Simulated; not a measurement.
# BeSe: B_T against temperature, fitted and tested on a withheld row

The database entry behind the starting cell differs from later determinations by our own check (about 1.3 % short), so it need not match the best structure at ambient conditions.

System: BeSe, 1 Be and 1 Se in the cell, space group F-43m. Cell as run: a = 3.694, b = 3.694, c = 3.694 Å, angles 60.0, 60.0, 60.0°, 2 atoms. From the study “Quasi-harmonic thermodynamics of BeSe (F-43m)”.

Method: DFT RPBE, scalar-relativistic, plane waves, PAW. Settings shared by all rows: cutoff 487.2 eV, 8×8×8 k-mesh, fixed occupations, 4×4×4 q-mesh. The program's warnings: phonon interpolation lacks quadrupole term and thermal expansion settings.

Quasi-harmonic; a, b, c are the run's own cell vectors.

The table, with one value held back:

| temperature (K) | B_T (GPa) |
| --- | --- |
| 0 | 68.98 |
| 50 | 68.96 |
| 100 | 68.83 |
| 150 | 68.57 |
| 200 | 68.20 |
| 250 | 67.77 |
| 298.15 | 67.33 |
| 300 | 67.31 |
| 350 | 66.82 |
| 400 | 66.33 |
| 450 | 65.82 |
| 500 | 65.30 |
| 550 | 64.78 |
| 600 | 64.25 |
| 650 | 63.72 |
| 700 | 63.18 |
| 750 | 62.64 |
| 800 | ? |

**Question.** Fit the rows given and predict the B_T at temperature = 800 K.

**Law.** Once most modes are excited, both the growth of the volume and the vibrations' own part of the curvature go almost in proportion to T, so B_T is close to a straight line. Only rows from 300 K up are used. In symbols, B_T = c0 + c1 τ, τ = T/100 K, with B_T in GPa.

**Fit.** Least squares on 10 rows: the means are 5.25 for τ and 65.015 for the value; the sums about the means are Sxx = 20.625 and Sxy = -21.4475. So c1 = Sxy/Sxx = -1.0399 and c0 = 65.015 − c1 × 5.25 = 70.4744.

| temperature (K) | τ | computed | fit | computed − fit |
| --- | --- | --- | --- | --- |
| 300 | 3 | 67.31 | 67.355 | -0.045 |
| 350 | 3.5 | 66.82 | 66.835 | -0.015 |
| 400 | 4 | 66.33 | 66.315 | 0.015 |
| 450 | 4.5 | 65.82 | 65.795 | 0.025 |
| 500 | 5 | 65.30 | 65.275 | 0.025 |
| 550 | 5.5 | 64.78 | 64.755 | 0.025 |
| 600 | 6 | 64.25 | 64.235 | 0.015 |
| 650 | 6.5 | 63.72 | 63.715 | 0.005 |
| 700 | 7 | 63.18 | 63.195 | -0.015 |
| 750 | 7.5 | 62.64 | 62.675 | -0.035 |

The modulus falls by 1.04 GPa for each 100 K, 1.5 % of its value at 300 K.

**Prediction.** At temperature = 800 K, τ = 8, so the law predicts 62.155 GPa. The computed value is 62.10 GPa, 0.055 below the prediction (0.1 % of it). The row lies beyond the fitted rows, so this is an extrapolation. The miss is 2.2 times the rms residual of the fit, 0.025.

Cost of the run (DFPT phonons and thermal expansion, RPBE, BeSe, 2 atoms, k-mesh 8×8×8, cutoff 487.2 eV, q-mesh 4×4×4): 5.7 min of wall time on 4 threads of Arm Neoverse V2, shared host.

[Hosts, paths, dates, database ids (printed as entryN), source tags and the programs' standing remarks are cut or masked in the printed files.]

[A step with changed settings may run another functional than the one named; its input shows which.]

[Pressures of single members of a volume series are the stress at the run's cutoff; with an incomplete basis they can lie off −dE/dV of the same runs, and they are not shown converged.]
